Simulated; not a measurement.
# V_O (+1) in a 96-atom cell of HfO2 (P2_1/c)

How does the lattice of HfO2 (P2_1/c) respond to V_O at charge +1, and which states lie at the filling edge? The model is a cell of 96 host atoms with 1 O taken out.

Program: an electronic-structure code. Level of theory: plane-wave PAW DFT, PBEsol; relaxation of all atoms of a supercell at fixed charge in a uniform background; PAW set soft_1. Results are calculated unless marked as measured.

**1. The structure**

The cell holds 95 atoms: 32 Hf and 63 O. Cell: a = 10.192 Å, b = 10.355 Å, c = 10.542 Å, α = 90.0°, β = 99.6°, γ = 90.0°. It derives from HfO2 (space group P2_1/c). Nearest the centre at fractional (0.536, 0.581, 0.420): Hf73 at 2.04 Å, Hf2 at 2.05 Å, Hf87 at 2.13 Å, O90 at 2.53 Å, O22 at 2.57 Å, O92 at 2.79 Å, O81 at 2.79 Å, O11 at 2.81 Å. The cell carries charge +1.

Screening for the image-charge correction: ε∞ = principal values (4.69, 5.07, 5.10), ε0 = principal values (14.94, 18.84, 20.97), computed on the host (DFPT, PBEsol).

The cell's shortest repeat is 10.2 Å.

Spin is on, and the cell's moment is fixed at 1 μB.

**2. Geometry, PBEsol**

Each atom starts 0.04 Å or so off its site in a random direction. Forces are taken at one point at (¼, ¼, ¼). The cell holds 1 electron fewer than the neutral one, with a uniform background that keeps it neutral on the whole. The electron count is odd, so at least one spin is unpaired; this run locks the moment at 1 μB.

The input, qp1_M1.relax/input.yaml:

```yaml
crystal:
  lattice:
    - [5.0960629, 0.0, -0.00164996]
    - [0.0, 5.17752983, 0.0]
    - [-0.8781789, 0.0, 5.19733742]
  atoms:
    - { symbol: Hf, position: [0.277155, 0.457022, 0.708187] }
    - { symbol: Hf, position: [0.722845, 0.957022, 0.791813] }
    - { symbol: Hf, position: [0.722845, 0.542978, 0.291813] }
    - { symbol: Hf, position: [0.277155, 0.042978, 0.208187] }
    - { symbol: O, position: [0.447132, 0.741797, 0.980022] }
    - { symbol: O, position: [0.552868, 0.241797, 0.519978] }
    - { symbol: O, position: [0.552868, 0.258203, 0.019978] }
    - { symbol: O, position: [0.447132, 0.758203, 0.480022] }
    - { symbol: O, position: [0.071295, 0.337466, 0.340782] }
    - { symbol: O, position: [0.928705, 0.837466, 0.159218] }
    - { symbol: O, position: [0.928705, 0.662534, 0.659218] }
    - { symbol: O, position: [0.071295, 0.162534, 0.840782] }
  supercell: [2, 2, 2]
  defects: [{ vacancy: 83 }]
total_charge: 1
basis:
  ecutwfc: 420
  xc_grid: 2
hamiltonian:
  xc: pbesol
  pseudopotentials: { kind: paw, paw: { folder: soft_1 }, xc_functional: pbe }
kpoints:
  mp_grid: { grid: [1, 1, 1], shift: [0.25, 0.25, 0.25] }
magnetization:
  spin_polarized: true
  initial_magnetization: 1
  spin_locking: { lock_magnetization: hard }
scf:
  occupations: { method: fixed }
  max_iter: 80
output:
  forces: true
  charged_corrections:
    epsilon: [[5.04, 0.0, 0.14], [0.0, 5.07, 0.0], [0.14, 0.0, 4.75]]
    static_epsilon: [[20.65, 0.0, 1.35], [0.0, 18.84, 0.0], [1.35, 0.0, 15.26]]
    defect_position: [0.535647, 0.581268, 0.420391]
relax:
  f_tol: 0.015
  max_steps: 60
  random_displacement: { amplitude: 0.04, seed: 4389 }
checkpoint:
  write: "../qp1_M1.relax.run"
  compress: false
  write_wavefunctions: true
  write_every: 100000
```

On the command line:

```
$ dft run input.yaml --threads 32 --pin off --max-ram 84787MiB --backend cuda --events-out ev --progress --plain --runs-dir out --max-vram 78GiB
```

Numbers of over 12 decimals in the logs are rounded to 6 here.

The log of the run:

```text
[... repeated set-up lines and file paths are left out, and long positions are rounded to six places ...]
Engine: dft, aarch64-unknown-linux-gnu
Pseudopotentials: kind: paw
Pseudopotential: Hf, paw, valence charge 26, recommended cutoff 420 eV (normal), soft_1/Hf.paw
Pseudopotential: O, paw, valence charge 6, recommended cutoff 420 eV (normal), soft_1/O.paw
Functional definition: PBEsol
  exchange = pbesol_x
  correlation = pbesol_c
[...]
Crystal: 95 atoms, lattice volume = 1096.995 Å³
Basis set: ecut = 420 eV, 21487 PW (Γ), exchange–correlation on 144×144×144 points (8 copies of the dense FFT grid, shifted against one another)
Bands: 726, of which v1, the nominal top of the filled ones, is band 605 counted from 1 (604 counted from 0)
Symmetry: 1 space group operations
k-points: 1
Non-local potential: Hf, projectors of the file, l = 0: 3, l = 1: 2, l = 2: 2, l = 3: 3
Non-local potential: O, projectors of the file, l = 0: 2, l = 1: 2, l = 2: 1
PAW form: soft (Blöchl's): semilocal exchange-correlation on the pseudo side does not see the compensation charge
PAW frozen core: Hf, regenerated for the run's functional, and the local potential with it (the file was generated under x = pbe(κ = 0.804, μ = 0.219515), c = pbe(β = 0.066725))
PAW frozen core: O, regenerated for the run's functional, and the local potential with it (the file was generated under x = pbe(κ = 0.804, μ = 0.219515), c = pbe(β = 0.066725))
PAW one-centre angular grid: Hf, 590 points (default); XC on 64 Gauss nodes
PAW one-centre angular grid: O, 110 points (default); XC on 64 Gauss nodes
Initial density: superposition of atomic densities (chi_scale 0.1, normalization cell, long waves kept (reshape's long-wave potential 0.33 eV rms))
Starting moments: Σ|m| = 1 μB on 95 of 95 sites
Initial wavefunctions: pseudopotential atomic-orbital guess
[...]
Functional: x = pbesol(κ = 0.804, μ = 0.123457), c = pbesol(β = 0.046)
SCF iter   1: F=—  HF=-534711.309071 eV  |Δ(HF+E_count)|=         —  Δρ=4.91e-2 (↑4.85e-2 ↓4.91e-2)  dr2=8.96e1  dr2_m=6.94e-2  M=1.000 μB ∫|m|=1.076 μB  Hψ=3877
preconditioner: auto → Resta (q_TF=auto, 2.773 Å⁻¹)  ε∞=4.9  [insulator: Δε(μ)=0.717 eV  Ē_g=19.113 eV  n_scr=410 (ndim 8)  ℏωp=37.9 eV  f_vac=0.008  ε∞_Penn≈4.9]
spin=Collinear: Resta preconditioning applied to the charge; magnetization (m = ρ↑ − ρ↓) channel mixes plain (no charge-response kernel on spin).
SCF iter   2: F=—  HF=-534694.675468 eV  |Δ(HF+E_count)|=    1.66e1  Δρ=3.01e-2 (↑2.96e-2 ↓3.01e-2)  dr2=3.46e1  dr2_m=4.40e-2  M=1.000 μB ∫|m|=1.072 μB  Hψ=2834
[...]
SCF iter  11: F=-534683.515821 eV  HF=-534683.515820 eV  |Δ(HF+E_count)|=   2.65e-6  Δρ=6.69e-6 (↑6.59e-6 ↓6.69e-6)  dr2=1.71e-6  dr2_m=1.79e-9  M=1.000 μB ∫|m|=1.036 μB  Hψ=5078
SCF 1 converged in 11 iterations: F = -534683.515821 eV  dr2 = 1.71e-6
  greatest PAW one-centre occupation: 0.999 electrons in one spin orbital (limit 2), on the Hf atom at site 61 (counted from 0), in its partial waves of l = 3
relax step   1: F+E_penalty+E_count = -534683.51582110 eV  Δ(F+E_penalty+E_count) = +0.000e0 eV  max|allowed force component| = 2.091e0 eV/Å  Δτ_max = 0.0000 Å  (11 SCF iters, dr2 threshold 5.63e-6 eV, accepted)
[... the SCF cycles and remarks between the steps are left out from here to the last step ...]
relax step   2: F+E_penalty+E_count = -534684.81379274 eV  Δ(F+E_penalty+E_count) = -1.298e0 eV  max|allowed force component| = 1.329e0 eV/Å  Δτ_max = 0.1760 Å  (7 SCF iters, dr2 threshold 1.00e-4 eV, accepted)
relax step   3: F+E_penalty+E_count = -534685.32256724 eV  Δ(F+E_penalty+E_count) = -5.088e-1 eV  max|allowed force component| = 8.445e-2 eV/Å  Δτ_max = 0.0845 Å  (6 SCF iters, dr2 threshold 1.00e-4 eV, accepted)
relax step   4: F+E_penalty+E_count = -534685.32842678 eV  Δ(F+E_penalty+E_count) = -5.860e-3 eV  max|allowed force component| = 4.217e-2 eV/Å  Δτ_max = 0.0413 Å  (7 SCF iters, dr2 threshold 4.46e-7 eV, accepted)
relax step   5: F+E_penalty+E_count = -534685.32872880 eV  Δ(F+E_penalty+E_count) = -3.020e-4 eV  max|allowed force component| = 1.589e-2 eV/Å  Δτ_max = 0.0169 Å  (6 SCF iters, accepted)
[...]
SCF iter   1: F=—  HF=-534685.318989 eV  |Δ(HF+E_count)|=         —  Δρ=5.66e-5 (↑5.42e-5 ↓5.66e-5)  dr2=6.82e-5  dr2_m=4.22e-7  M=1.000 μB ∫|m|=1.034 μB  Hψ=3439
[...]
SCF iter   2: F=—  HF=-534685.328790 eV  |Δ(HF+E_count)|=   9.80e-3  Δρ=3.98e-5 (↑3.82e-5 ↓3.98e-5)  dr2=3.26e-5  dr2_m=2.30e-7  M=1.000 μB ∫|m|=1.034 μB  Hψ=1614
SCF iter   3: F=—  HF=-534685.328785 eV  |Δ(HF+E_count)|=   4.67e-6  Δρ=8.71e-6 (↑8.57e-6 ↓8.71e-6)  dr2=2.10e-6  dr2_m=7.85e-9  M=1.000 μB ∫|m|=1.034 μB  Hψ=2420
SCF iter   4: F=—  HF=-534685.328785 eV  |Δ(HF+E_count)|=   2.81e-8  Δρ=3.33e-6 (↑3.33e-6 ↓3.30e-6)  dr2=4.15e-7  dr2_m=5.46e-10  M=1.000 μB ∫|m|=1.034 μB  Hψ=2426
SCF iter   5: F=-534685.328785 eV  HF=-534685.328785 eV  |Δ(HF+E_count)|=   5.60e-8  Δρ=1.06e-6 (↑1.06e-6 ↓1.06e-6)  dr2=3.85e-8  dr2_m=9.46e-11  M=1.000 μB ∫|m|=1.034 μB  Hψ=5444
SCF 6 converged in 5 iterations: F = -534685.328785 eV  dr2 = 3.85e-8
relax step   6: F+E_penalty+E_count = -534685.32878476 eV  Δ(F+E_penalty+E_count) = -5.595e-5 eV  max|allowed force component| = 3.908e-3 eV/Å  Δτ_max = 0.0055 Å  (5 SCF iters, accepted)
[...]
NSCF: frozen V_eff on 1 k-points
the band table was solved once a step of the walk had ended and its energy, with any forces and stress, was formed, with the checks that follow a solve (6092 applications of the Hamiltonian). They found nothing against the state; [...]
SCF converged after 5 iterations
Magnetization: 1.0000 μB (605.0000 up, 604.0000 down)
Absolute magnetization: 1.0348 μB (∫|ρ↑−ρ↓|, with the PAW one-centre terms)
Spin contamination: 0.0018 ħ² per cell (⟨S²⟩ above its minimum at these occupations)
Per-site moments (μB) at R_I (Å): [(0.000411033, 0.835159), (0.050387, 0.835852), (0.000473287, 0.838820), [... 6 left out ...]
Free energy (F): -534685.328785 eV
Harris-Foulkes:  -534685.328785 eV  (|F-HF|=2.46e-8)
Internal energy: -534685.328785 eV  (E = F + TS)
E sigma→0 (E₀):  -534685.328785 eV
Fermi energy:    15.379846 (↑ 15.379846, ↓ 12.822701) eV
--- Per-component energies (eV) ---
  E_band       = -1390.148186
  E_kinetic    = 23577.112068
  E_local      = -236692.275724  (includes V_loc(G=0)·N_el)
  E_nonlocal   = 5586.988502
  E_hartree    = 112420.057512
  E_xc         = -12904.679584
  E_vxc        = -13844.878117  (∫ρ·V_xc dr)
  E_paw        = -252421.929806  (= ΣΔE_a)
  E_vpaw       = -4857.264978  (= ΣTr[D̂ρ^β])
  E_aug_tail   = 0.051456  (compensation charges beyond the density's cutoff)
  E_ewald      = -174292.910144
  E_core_change = 42.256936  (= ΣΔE_core)
  E_smearing   = -0.000000  (= −TS)
  E_closure    = -0.000000  (closes the sum)
  E_deformation_potential = 22.315296  (in the stress; not in F)
  Σ components = -534685.328785   (vs F -534685.328785, Δ=0.00e0)
--- Forces (eV/Å), atoms counted from 1 ---
  atom   1  Hf     0.00101722     0.00023937     0.00105964
  atom   2  Hf     0.00165183    -0.00002691     0.00176871
  [... 4 atoms left out ...]
  [... 89 more lines of this table ...]
  max |Σ_I F_I| component: 2.12e-5 eV/Å
--- Charged-cell corrections in eV (Makov–Payne, q = +1.000 e, ε = [[20.650, 0.000, 1.350], [0.000, 18.840, 0.000], [1.350, 0.000, 15.260]]) ---
  F (periodic)     = -534685.328785  (uncorrected; the corrections below are reported, never added to it)
  E_corr1          = +0.108893  (monopole, q²α_M/2ε̄L, of the cell on which ε is isotropic)
  F Makov-Payne    = -534685.219892  (F + E_corr1; no measured alignment; for a localised charge, not one spread in a band: unchecked)
  no potential alignment in this run, which stands beside a crystal: run the host's input off dft write-host-input, and read the two finished runs by dft place-levels (neither reads a slab, a wire or a sheet, whose cell leaves a vacuum)
--- Band table (eV) ---
  k-point 0 ↑: bands = ["-47.5278", "-47.4509", "-47.3992", "-47.3820", "-47.3460", "-47.3445", "-47.3391", "-47.3386", "-47.3281", [... rest cut ...]
  k-point 0 ↓: bands = ["-47.4922", "-47.3990", "-47.3972", "-47.3789", "-47.3455", "-47.3436", "-47.3379", "-47.3273", "-47.3259", [... rest cut ...]
--- Relaxed structure (6 steps of the walk, 6 accepted, 0 SCFs on fresh bases) ---
  F+E_penalty+E_count = -534685.32878476 eV   max|allowed force component| = 3.908e-3 eV/Å
  atoms:
    - { symbol: Hf, position: [0.137371, 0.226360, 0.353135] }
    - { symbol: Hf, position: [0.352391, 0.474928, 0.394327] }
    [... 4 atoms left out ...]
  [... 89 more lines of this table ...]
```

The job ended after 9.6 s (1 × NVIDIA GB200 with 32 threads of Arm Neoverse V2, shared host; peak memory 2.9 GiB).

Relaxation path:

```
step  energy less that of the first step (eV)  largest force component (eV/Å)
   1                                   0.0000                          2.0909
   2                                  -1.2980                          1.3288
   3                                  -1.8067                          0.0845
   4                                  -1.8126                          0.0422
   5                                  -1.8129                          0.0159
   6                                  -1.8130                          0.0039
```

The atoms that moved most (Å, from the sites as typed, ahead of the random displacement, the mean shift of all atoms taken out):

| atom | dx | dy | dz | length |
| --- | --- | --- | --- | --- |
| O90 | -0.161 | 0.003 | -0.048 | 0.168 |
| O81 | -0.048 | -0.091 | 0.105 | 0.146 |
| O11 | 0.037 | 0.093 | -0.028 | 0.104 |
| Hf73 | 0.055 | 0.075 | -0.035 | 0.099 |
| Hf2 | -0.088 | -0.037 | -0.014 | 0.097 |
| O35 | -0.008 | -0.061 | 0.057 | 0.084 |
| Hf87 | 0.017 | -0.046 | 0.062 | 0.079 |
| O22 | 0.017 | 0.029 | -0.071 | 0.078 |

The largest force component ends at 0.0039 eV/Å, within the tolerance of 0.015 eV/Å. The energy fell by 1.81 eV, counted from the randomly displaced start.

The atoms nearest to the centre after the run:

| atom | distance (Å) |
| --- | --- |
| Hf73 | 2.139 |
| Hf2 | 2.146 |
| Hf87 | 2.207 |
| O90 | 2.362 |
| O22 | 2.494 |
| O81 | 2.655 |
| O11 | 2.731 |
| O35 | 2.741 |
| O92 | 2.744 |

**3. A series in cutoff**

The input, qp1_M1.e250/input.yaml:

```yaml
crystal:
  checkpoint: "../qp1_M1.relax.run"
  host: checkpoint
total_charge: 1
basis:
  ecutwfc: 250
  xc_grid: 2
hamiltonian:
  xc: pbesol
  pseudopotentials: { kind: paw, paw: { folder: soft_1 }, xc_functional: pbe }
kpoints:
  mp_grid: { grid: [1, 1, 1], shift: [0.25, 0.25, 0.25] }
magnetization:
  spin_polarized: true
  initial_magnetization: 1
  spin_locking: { lock_magnetization: hard }
scf:
  occupations: { method: fixed }
  max_iter: 80
output:
  forces: true
  charged_corrections:
    epsilon: [[5.04, 0.0, 0.14], [0.0, 5.07, 0.0], [0.14, 0.0, 4.75]]
    static_epsilon: [[20.65, 0.0, 1.35], [0.0, 18.84, 0.0], [1.35, 0.0, 15.26]]
    defect_position: [0.535647, 0.581268, 0.420391]
  eigenvalues: true
checkpoint:
  write: "../qp1_M1.e250.run"
  compress: false
  write_wavefunctions: false
  write_every: 100000
```

Single points on the same structure, on 1 × NVIDIA GB200 with 32 threads of Arm Neoverse V2, shared host:

```
    setting  threads  energy less the last (eV)  largest force (eV/Å)  SCF cycles   time  peak memory (GiB)
ecutwfc 250       32                   119.4474                 0.542          12  2.2 s                1.4
ecutwfc 300       32                    24.0540                 0.209          12  2.4 s                1.3
ecutwfc 350       32                     4.7133                 0.030          13  2.9 s                1.3
ecutwfc 420       32                     0.3644                 0.004          13    3 s                1.5
ecutwfc 500       32                     0.0836                 0.004          13  3.3 s                1.4
ecutwfc 600       32                     0.0343                 0.004          13  3.4 s                1.6
ecutwfc 750       32                     0.0000                 0.004          13  4.1 s                1.6
```

**4. What came out**

| Item | Value |
| --- | --- |
| charge | +1 |
| total moment | 1.00 μB, locked in the input |
| energy gained in the first finished relaxation of this state as set up | 1.81 eV, from the randomly displaced start |
| largest displacement from the ideal sites | 0.17 Å |
| atoms nearest to the centre | Hf 2.14, Hf 2.15, Hf 2.21, O 2.36, O 2.49, O 2.65 Å |

In words: At charge +1 the cell relaxes by 1.81 eV from its start (a figure that depends in part on that start) in its first finished relaxation; after the last one (PBEsol) atoms stand up to 0.17 Å from the ideal sites. The energy fell by 1.813 eV from the randomly displaced start; against the sites as typed, O90 ends farthest off, by 0.17 Å, once the mean shift is taken out. The character of the states at the filling edge was not obtained, because no run with that analysis finished for this charge. Keep in mind: one k-point off the zone centre stands for the whole zone; PBEsol makes the gap too small and tends to spread out bound carriers; spin–orbit coupling, which can matter with heavy atoms, is left out.

[Logs are printed without paths, hosts, clocks, repeated set-up lines and the standing remarks that a program may print on its own settings, such as how far it seeks lower states.]

[Hosts, paths, dates, database ids (printed as entryN), source tags and the programs' standing remarks are cut or masked in the printed files.]

[A defect's name tells the site on which it was built; relaxed atoms can leave that site.]

[For some hosts the program warned that the k-mesh of the response run may be too coarse for force constants and the static dielectric constant; such warnings are not shown here.]
